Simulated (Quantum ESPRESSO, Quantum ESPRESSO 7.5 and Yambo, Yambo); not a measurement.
**Excitons of SnS2 (Berndtite-2T): kernels and approximations**

How far does the k mesh set the exciton binding of SnS2 (Berndtite-2T)?

Calculated with Quantum ESPRESSO 7.5 and Yambo 5.3.0; PBE and many-body steps on it, plane waves.

The database entry behind the starting cell differs from later determinations by our own check (c about 0.5 % short), so it need not match the best structure at ambient conditions.

## 1. The starting structure

Symmetry: P-3m1, No. 164, trigonal system. Conventional cell: a = 3.639 Å, b = 3.639 Å, c = 5.868 Å, α = 90.00°, β = 90.00°, γ = 120.00°. Nearest to Sn lie 6 S at 2.56 Å. Nearest to S lie 3 Sn at 2.56 Å. Farther neighbours and most contacts between anions are not listed.

Coordinates:

```cif
data_structure
_symmetry_space_group_name_H-M 'P-3m1'
_symmetry_Int_Tables_number 164
_cell_length_a 3.6390
_cell_length_b 3.6390
_cell_length_c 5.8680
_cell_angle_alpha 90.000
_cell_angle_beta 90.000
_cell_angle_gamma 120.000
_cell_volume 67.30
loop_
_atom_site_label
_atom_site_type_symbol
_atom_site_symmetry_multiplicity
_atom_site_Wyckoff_symbol
_atom_site_fract_x
_atom_site_fract_y
_atom_site_fract_z
_atom_site_occupancy
Sn1 Sn 1 a 0.00000 0.00000 0.00000 1
S1 S 2 d 0.33333 0.66667 0.25000 1
```

The cell and positions come from the Crystallography Open Database and are kept as given unless a step says otherwise.

## 2. Empty states on the mesh, 6×6×4 mesh, 88 bands

This step: Quantum ESPRESSO 7.5; DFT, PBE, plane waves, norm-conserving pseudopotentials.

The sums over transitions need many empty states on a uniform mesh; this step solves for them.

Input file pw.in:

```
&control
  calculation = 'nscf'
  prefix = 'x'
  outdir = 'o'
  pseudo_dir = 'pseudo'
/
&system
  ibrav = 0
  nat = 3
  ntyp = 2
  ecutwfc = 84.0
  nbnd = 88
  force_symmorphic = .true.
/
&electrons
  conv_thr = 1e-9
  electron_maxstep = 80
  diago_full_acc = .true.
  diago_thr_init = 5e-6
/
ATOMIC_SPECIES
  Sn 118.71 Sn.upf
  S 32.06 S.upf
CELL_PARAMETERS angstrom
  3.6390000000 -0.0000000000 0.0000000000
  -1.8195000000 3.1514664444 0.0000000000
  0.0000000000 0.0000000000 5.8680000000
ATOMIC_POSITIONS crystal
  Sn 0.0000000000 0.0000000000 0.0000000000
  S 0.3333333333 0.6666666667 0.2500000000
  S 0.6666666667 0.3333333333 0.7500000000
K_POINTS automatic
  6 6 4 0 0 0
```

The run is started by

```console
OMP_NUM_THREADS=1 mpirun -n 4 pw.x -nk 4 -in pw.in > pw.out
```

What it wrote:

```text
Program PWSCF v.7.5 starts

     This program is part of the open-source Quantum ESPRESSO suite
     for quantum simulation of materials; please cite
         "P. Giannozzi et al., J. Phys.:Condens. Matter 21 395502 (2009);
         "P. Giannozzi et al., J. Phys.:Condens. Matter 29 465901 (2017);
         "P. Giannozzi et al., J. Chem. Phys. 152 154105 (2020);
     in publications or presentations arising from this work. More details at

     Atomic positions and unit cell read from directory:
     o/x.save/

     Message from routine setup:
[...]
k = 0.0000 0.0000-0.3101 (  5900 PWs)   bands (ev):

[...]
52.2353  52.3344  52.3344  54.1516  54.1516  54.4842  55.1352  55.9137
    57.9560  57.9560  58.1651  58.2354  58.6284  58.6284  59.5444  59.5444

          k = 0.0000 0.1925 0.0000 (  5881 PWs)   bands (ev):

     [... further k-points ...]

     highest occupied, lowest unoccupied level (ev):     7.5815    9.0421

     XML data file, pseudopotentials, collected wavefunctions

=------------------------------------------------------------------------------=
   JOB DONE.
=------------------------------------------------------------------------------=
```

Elapsed: 28 s, on 4 MPI ranks of Arm Neoverse V1, shared host; peak memory 0.41 GiB.

This step gave:

```
gap                                                           : 1.461 eV
k of the valence top                                          : 0, 0, 0
k of the conduction bottom                                    : 0, -0.5, 0.25
least direct gap                                              : 1.946 eV
k points computed                                             : 24
lowest point of the top converged band, above the valence top : 51.8592 eV
```

On this mesh the gap is 1.461 eV.

The density comes from a self-consistent run that is not shown.

## 3. Conversion and set-up

This step: Yambo 5.3.0; conversion and set-up on PBE, plane waves, norm-conserving pseudopotentials.

The states are converted to the many-body program's format and the q mesh is built.

The run is started by

```console
(cd o/x.save; p2y > p2y.log; mv SAVE ../..); yambo > setup.log
```

What it wrote:

```text
 Yambo, version 5.3.0

 [02] CORE Variables Setup
 =========================

  [02.01] Unit cells
  ==================

  Cell kind             :  HCP
  Atoms in the cell     :  Sn  S
  number of Sn atoms    :  1
  number of S  atoms    :  2

  List of atomic masses
  Mass of Sn    :  118.7100
  Mass of S     :  32.06000

  List of atomic coordinates    : [cc]
  Sn1       :  0.000000  0.000000  0.000000  order 1
  S1       : -0.34384E-09   3.9703       2.7722      order 2
  S2       :  3.438357  1.985136  8.316685  order 3

[...]
Q [ 1]         [rlu]:  0.000000  0.000000  0.000000
 Q [ 2]         [rlu]:  0.000000  0.000000  0.250000
 Q [ 3]         [rlu]:  0.000000  0.000000 -0.500000
[...]
Q [ 8]         [rlu]: -0.28299E-16  0.33333      0.25000
 Q [ 9]         [rlu]: -0.28299E-16  0.33333     -0.50000
 Q [10]         [rlu]:  0.42449E-16 -0.50000       0.0000
     [... 12 further rows ...]
 Q [23]         [rlu]: -0.28299E-16  0.33333     -0.25000
 Q [24]         [rlu]: -0.166667  0.500000 -0.250000

  [03.01] X indexes
  =================

   [03.01.01] Sigma indexes
   ========================

 [06] Game Over & Game summary
```

## 4. Screening and self-energy, 6×6×4 mesh, 88 bands, screening to 115.6 eV

G0W0 replaces the xc potential by the self-energy, built once from these orbitals. Only a window of levels is corrected, while the sums run over the empty bands that the input names.

This step: G0W0 on PBE, plane waves, norm-conserving pseudopotentials.

Input file gw1.in:

```
HF_and_locXC
gw0
dyson
ppa
em1d
rim_cut
RandQpts= 1000000
RandGvec= 1 RL
EXXRLvcs= 84 Ry
VXCRLvcs= 336 Ry
Chimod= "HARTREE"
% BndsRnXp
 1 | 88 |
%
NGsBlkXp= 8.5 Ry
% LongDrXp
 1 | 1 | 1 |
%
% GbndRnge
 1 | 88 |
%
DysSolver= "n"
ExtendOut
PPAPntXp= 27.21138 eV
% QPkrange
 1 | 24 | 13 | 21 |
%
```

The run is started by

```console
OMP_NUM_THREADS=1 mpirun -n 4 yambo -F gw1.in -J gw1 -C gw1 > gw1.log
```

What it wrote:

```text
 Yambo, version 5.3.0

 [02] CORE Variables Setup
 =========================

  [... cell, symmetries and grids as in the set-up ...]

  [02.05] Energies & Occupations
  ==============================

  [X] === General ===
  [X] Electronic Temperature                        :  0.000000  0.000000 [eV K]
  [X] Bosonic    Temperature                        :  0.000000  0.000000 [eV K]
  [X] Finite Temperature mode                       : no
  [X] El. density                                   :  0.50524E+24 [cm-3]
[...]
Sx RL components                                 :   5895

   QP @ state[ 1 ] K range                          :   1  24
   QP @ state[ 1 ] b range                          :  13  21
   GF energies kind                                 : Perdew, Burke & Ernzerhof(X)+Perdew, Burke & Ernzerhof(C)
   GF WF`s kind                                     : Perdew, Burke & Ernzerhof(X)+Perdew, Burke & Ernzerhof(C)
   Xs energies kind                                 : Perdew, Burke & Ernzerhof(X)+Perdew, Burke & Ernzerhof(C)
   Xs WF`s kind                                     : Perdew, Burke & Ernzerhof(X)+Perdew, Burke & Ernzerhof(C)

 [11] Game Over & Game summary
```

This step gave:

```
G0W0 gap on the mesh                         : 2.425 eV
starting gap on the mesh                     : 1.461 eV
k of the valence top                         : 0, 0, 0
k of the conduction bottom                   : 0, -0.5, 0.25
least direct G0W0 gap on the computed points : 2.897 eV
```

The gap on the mesh goes from 1.46 eV to 2.43 eV, a correction of +0.96 eV.

The gap opens by 0.964 eV; the next steps shift the empty bands rigidly by 0.951 eV, the correction at the start's least direct gap.

## 5. Excitons

Optical absorption needs the electron-hole interaction, solved here in a basis of vertical transitions on the mesh.

This step: Bethe-Salpeter equation on PBE with a scissors shift, plane waves, norm-conserving pseudopotentials.

Input file bse3.in:

```
optics
bss
bse
em1s
dipoles
rim_cut
RandQpts= 1000000
RandGvec= 1 RL
Chimod= "HARTREE"
BSKmod= "SEX"
BSEmod= "resonant"
BSSmod= "d"
BSENGexx= 30 Ry
BSENGBlk= 6 Ry
% BSEQptR
 1 | 1 |
%
% BSEBands
 13 | 21 |
%
% BEnRange
 0 | 8 | eV
%
% BDmRange
 0.1 | 0.1 | eV
%
BEnSteps= 161
% BLongDir
 1 | 0 | 0 |
%
% BndsRnXs
 1 | 50 |
%
NGsBlkXs= 6 Ry
% LongDrXs
 1 | 1 | 1 |
%
% KfnQP_E
 0.951 | 1.0 | 1.0 |
%
WRbsWF
```

The run is started by

```console
OMP_NUM_THREADS=1 mpirun -n 4 yambo -F bse3.in -J bse3 -C bse3 > bse3.log
```

What it wrote:

```text
 Yambo, version 5.3.0

 [02] CORE Variables Setup
 =========================

  [... cell, symmetries and grids as in the set-up ...]

  [02.05] Energies & Occupations
  ==============================

  [X] === General ===
  [X] Electronic Temperature                        :  0.000000  0.000000 [eV K]
  [X] Bosonic    Temperature                        :  0.000000  0.000000 [eV K]
  [X] Finite Temperature mode                       : no
  [X] El. density                                   :  0.50524E+24 [cm-3]
  [X] Fermi Level                                   :  7.581525 [eV]

  [X] === Gaps and Widths ===
  [X] Conduction Band Min                           :  1.460546 [eV]
  [X] Valence Band Max                              :  0.000000 [eV]
  [X] Filled Bands                                  :  17
  [X] Empty Bands                                   :   18   88
  [X] Direct Gap                                    :  1.945997 [eV]
  [X] Direct Gap localized at k                     :  11
  [X] Indirect Gap                                  :  1.460546 [eV]
  [X] Indirect Gap between kpts                     :   1  11
  [X] Last valence band width                       :  1.432691 [eV]
  [X] 1st conduction band width                     :  1.663301 [eV]

 [03] Transferred momenta grid and indexing
 ==========================================

 [BZ sampling] Q-grid is User defined and/or read from the database

 IBZ Q-points                                      :  24
 BZ  Q-points                                      :  144

 K/Q-points units:
 rlu = crystal or reduced units; cc = cartesian coordinates; iku = interal k-units

 Q [ 1]         [rlu]:  0.000000  0.000000  0.000000
 Q [ 2]         [rlu]:  0.000000  0.000000  0.250000
 Q [ 3]         [rlu]:  0.000000  0.000000 -0.500000
 Q [ 4]         [rlu]: -0.14150E-16  0.16667       0.0000
 Q [ 5]         [rlu]: -0.14150E-16  0.16667      0.25000
 Q [ 6]         [rlu]: -0.14150E-16  0.16667     -0.50000
 Q [ 7]         [rlu]: -0.28299E-16  0.33333       0.0000
 Q [ 8]         [rlu]: -0.28299E-16  0.33333      0.25000
 Q [ 9]         [rlu]: -0.28299E-16  0.33333     -0.50000
 Q [10]         [rlu]:  0.42449E-16 -0.50000       0.0000
     [... 12 further rows ...]
 Q [23]         [rlu]: -0.28299E-16  0.33333     -0.25000
 Q [24]         [rlu]: -0.166667  0.500000 -0.250000

  [03.01] X + BSE indexes
  =======================

   [03.01.01] Sigma indexes
   ========================

 [04] Coloumb potential Random Integration (RIM)
 ===============================================

  [04.01] RIM initialization
  ==========================

  * Diagonal components only detected *

  8 x (sBL volume)        :  0.030345 [a.u.]
  sBZ random points       :  1000000
  Points outside the sBZ  :   7994252
  RL volume               :  0.546208 [a.u.]
  Integrated volume       :  0.546601 [a.u.]

  [04.02] RIM integrals
  =====================

  Gamma point sphere radius             :  0.056578 [a.u.]
  Points outside the sphere             :   799585
  [Int_sBZ(q=0) 1/q^2]*(Vol_sBZ)^(-1/3) =:  7.695732
                                 should be <:  7.795600

  Summary of Coulomb integrals for non-metallic bands |Q|[au] RIM/Bare

  Q [1] 0.100000E-4 0.987189 * Q [2] 0.141655 0.994503
  Q [4] 0.175840 1.082963 * Q [22] 0.225800 1.046350
  Q [5] 0.225800 1.044744 * Q [3] 0.283309 1.007194
  Q [13] 0.304563 1.028943 * Q [6] 0.333442 1.013090
  Q [14] 0.335894 1.021630 * Q [7] 0.351680 1.021793
  Q [23] 0.379137 1.017847 * Q [8] 0.379137 1.017330
[...]
Q [18] 0.544703 1.008181 * Q [11] 0.546207 1.009037
  Q [12] 0.598783 1.007100 * Q [19] 0.609127 1.007694
  Q [20] 0.625381 1.007025 * Q [21] 0.671788 1.005922

 [WARNING] [Xs] User bands 1-50 break level degeneracy

 [05] External/Internal QP corrections
 =====================================

 [QP_apply] Action to be applied: USER defined scissor

  [05.01]  QP corrections report
  ==============================

  [K+QP] === General ===
[...]
[K+QP] Empty Bands                                :   18   88
  [K+QP] Direct Gap                                 :  2.896997 [eV]
  [K+QP] Direct Gap localized at k                  :  11
  [K+QP] Indirect Gap                               :  2.411546 [eV]
  [K+QP] Indirect Gap between kpts                  :   1  11
  [K+QP] Last valence band width                    :  1.432691 [eV]
  [K+QP] 1st conduction band width                  :  1.663301 [eV]

  [coarse-grid] Minimum Bare Gap        [ev]:  1.460546
  [coarse-grid] Minimum Gap Correction  [ev]:  0.951000

  Eqp @ K [ 1]
  -128.9701  -84.7497  -84.7497  -84.7443  -20.9940  -20.9940  -20.9511  -20.9231
  -20.92306 -13.88476 -11.79338  -5.67304  -0.65769  -0.65769  -0.38620  -0.38620
    0.00000   2.91774   4.60589   6.38614   6.38614   9.84593  10.41953  10.41953
   11.62577  12.08522  12.08522  12.61715  13.02333  13.02333  14.66234  15.15588
   19.23833  19.23833  21.11430  21.18049  22.50188  22.50188  24.23655  24.23655
  Eqp @ K [ 2]
  -128.9701  -84.7497  -84.7497  -84.7443  -20.9939  -20.9939  -20.9512  -20.9229
[...]
Eqp @ K [ 3]
[...]
Eqp @ K [ 4]
[...]
Eqp @ K [ 5]
[...]
Eqp @ K [ 6]
[...]
Eqp @ K [ 7]
[...]
Eqp @ K [ 8]
[...]
Eqp @ K [ 9]
[...]
-20.88856 -11.89337 -11.29994  -6.97714  -4.66154  -2.50689  -2.37662  -0.73501
     [... 53 further rows ...]
   12.17828  13.11585  14.64035  15.19203  16.26231  16.78858  17.40821  18.01689
   18.90711  19.70211  20.92510  21.21593  22.26076  22.91344  23.57944  24.04365

 [06] Dipoles
 ============

  [06.01] Setup: observables and procedures
  =========================================

  [WARNING] [x,Vnl] slows the Dipoles computation. To neglect it rename the ns.kb_pp file

  [WARNING] [r,Vnl^pseudo] included in position and velocity dipoles.

  [WARNING] In case H contains other non local terms, these are neglected

 [07] Static Dielectric Matrix
 =============================

 [WR./bse3//ndb.em1s]------------------------------------------------------------
  Brillouin Zone Q/K grids (IBZ/BZ)                :   24  144   24  144
  RL vectors                                       :   7307 [WF]
  Coulomb cutoff potential                         : none
  Electronic Temperature                           :  0.000000 [K]
  Bosonic    Temperature                           :  0.000000 [K]
  Static diel. fun.  energies                      : Perdew, Burke & Ernzerhof(X)+Perdew, Burke & Ernzerhof(C)
  wavefunctions                                    : Perdew, Burke & Ernzerhof(X)+Perdew, Burke & Ernzerhof(C)
  Global Gauge                                     : length
  X matrix size                                    :  123
  X band range                                     :    1   50
  X e/h energy range                               : -1.000000 -1.000000 [eV]
  X Time ordering                                  : T
  X Hxc Kernel                                     : HARTREE
  X Drude frequency                                :  0.000000  0.000000
  X poles                                          :  100.0000 [o/o]
  RL vectors in the sum                            :   7307
  [r,Vnl] included                                 : yes
  Field direction                                  :  0.577350E-5  0.577350E-5  0.577350E-5
  BZ energy Double Grid                            : no
  BZ energy DbGd points                            : 0
  BZ Q point size factor                           : -1.000000
  X Optical Averaged directions                    : none

 [08] Bethe Salpeter Equation driver
 ===================================

  [08.01] Bethe Salpeter Equation @q1
  ===================================

   [08.01.01] Transition pre-analysis @q1
   ======================================

   [08.01.02] Transition Groups build-up @q1
   =========================================

   [BSK] Transition groups (total):   48
   [BSK] Size (resonant):  2880
   [BSK]         (total):  2880
   [BSK] N. of matrices :  1

   [08.01.03] Loading Dipoles @q1
   ==============================

   [08.01.04] Independent Particles properties @q1
   ===============================================

   ==========================================================

   [BSE] Exchange components :  1243
   [BSE] Correlation components :   123   615

    [08.01.05.01] Screened interaction header I/O
    =============================================

    [08.01.05.02] Main kernel loop
    ==============================

    [08.01.05.03] Wave-Function Phases
    ==================================

    [BSE] WF phases found       :  76.54321 [o/o]

   [08.01.06] BSE solver(s) @q1
   ============================

   [08.01.07] Diago Solver @q1
   ===========================

 [11] Game Over & Game summary
```

Numbers from this step:

- transitions in the window: 2880
- direct gap of the transition levels: 2.897 eV
- lowest state: 2.551 eV
- first strong exciton (over a fiftieth of the strongest listed): 2.696 eV
- binding of the lowest state below the direct gap: 0.3457 eV
- Coulomb term of one mesh cell: 0.2529 eV

The binding is 1.4 times the screened Coulomb term of one mesh cell (0.25 eV), so it is not shown settled.

The lowest state lies at 2.551 eV, 0.346 eV under the direct gap.

Lines within 3 meV are set at the lowest of them, and the highest group, which the list may cut short, is left out. Lines of the exciton spectrum (strongest = 100):

```
position (eV)  lines merged  strength, relative
        2.551             1                 0.0
        2.578             2                 0.0
        2.696             3                 100
        2.702             1                 0.0
        2.788             3                 0.0
        2.832             2                 0.0
        2.843             1                 0.0
        2.853             2                 0.0
        2.863             3                 4.6
        2.870             1                 0.0
        2.913             3                 0.0
```

The ε₂ has structure finer than the step of the table below, so its rows give means over 0.2 eV, whole bins alone (the curve runs from 0 to 8 eV). Peaks (eV: height): BSE 3.35: 9.83, 4.50: 40.9, 5.30: 20.4; no electron-hole interaction 3.55: 6.73, 4.95: 24.5, 5.35: 16.5, 6.00: 17.8.

Field along x; broadening 0.1 eV; transition window only. Limits: finite bands, cutoff and mesh; no spin-orbit coupling; exciton not shown settled in the k mesh. Table of ε₂ by photon energy; means over each step:

```
photon energy (eV)     BSE  no electron-hole interaction
               0.2  0.0813                        0.0616
               0.4  0.0897                        0.0671
               0.6  0.0996                        0.0734
               0.8   0.111                        0.0808
               1.0   0.126                        0.0895
               1.2   0.143                        0.0999
               1.4   0.165                         0.113
               1.6   0.195                         0.128
               1.8   0.234                         0.149
               2.0   0.293                         0.176
               2.2   0.391                         0.216
               2.4   0.617                         0.283
               2.6    1.59                         0.441
               2.8    1.97                          1.15
               3.0    2.74                          1.34
               3.2    6.61                          1.45
               3.4    7.80                          4.04
               3.6    5.72                          5.76
               3.8    6.69                          3.97
               4.0    9.84                          4.62
               4.2    12.6                          4.73
               4.4    28.4                          6.34
               4.6    25.6                          5.87
               4.8    10.8                          14.9
               5.0    10.4                          20.7
               5.2    14.6                          14.0
               5.4    16.8                          14.7
               5.6    11.5                          12.7
               5.8    8.04                          13.3
               6.0    7.70                          16.2
               6.2    9.84                          11.2
               6.4    8.09                          12.2
               6.6    6.83                          12.0
               6.8    7.59                          9.48
               7.0    5.42                          10.2
               7.2    4.99                          8.86
               7.4    5.61                          7.14
               7.6    6.25                          6.96
               7.8    5.09                          8.46
```

(Part 1 of 4 ends here.)

[Paths, hosts, dates, memory and timing lines, banners, echoed tables and standing remarks are left out of the program output.]

[Logs are printed without paths, hosts, clocks, repeated set-up lines and the standing remarks that a program may print on its own settings, such as how far it seeks lower states.]

[Runs of the session that timed out or met a known fault of the program may be left out.]

[Hosts, paths, dates, database ids (printed as entryN), source tags and the programs' standing remarks are cut or masked in the printed files.]
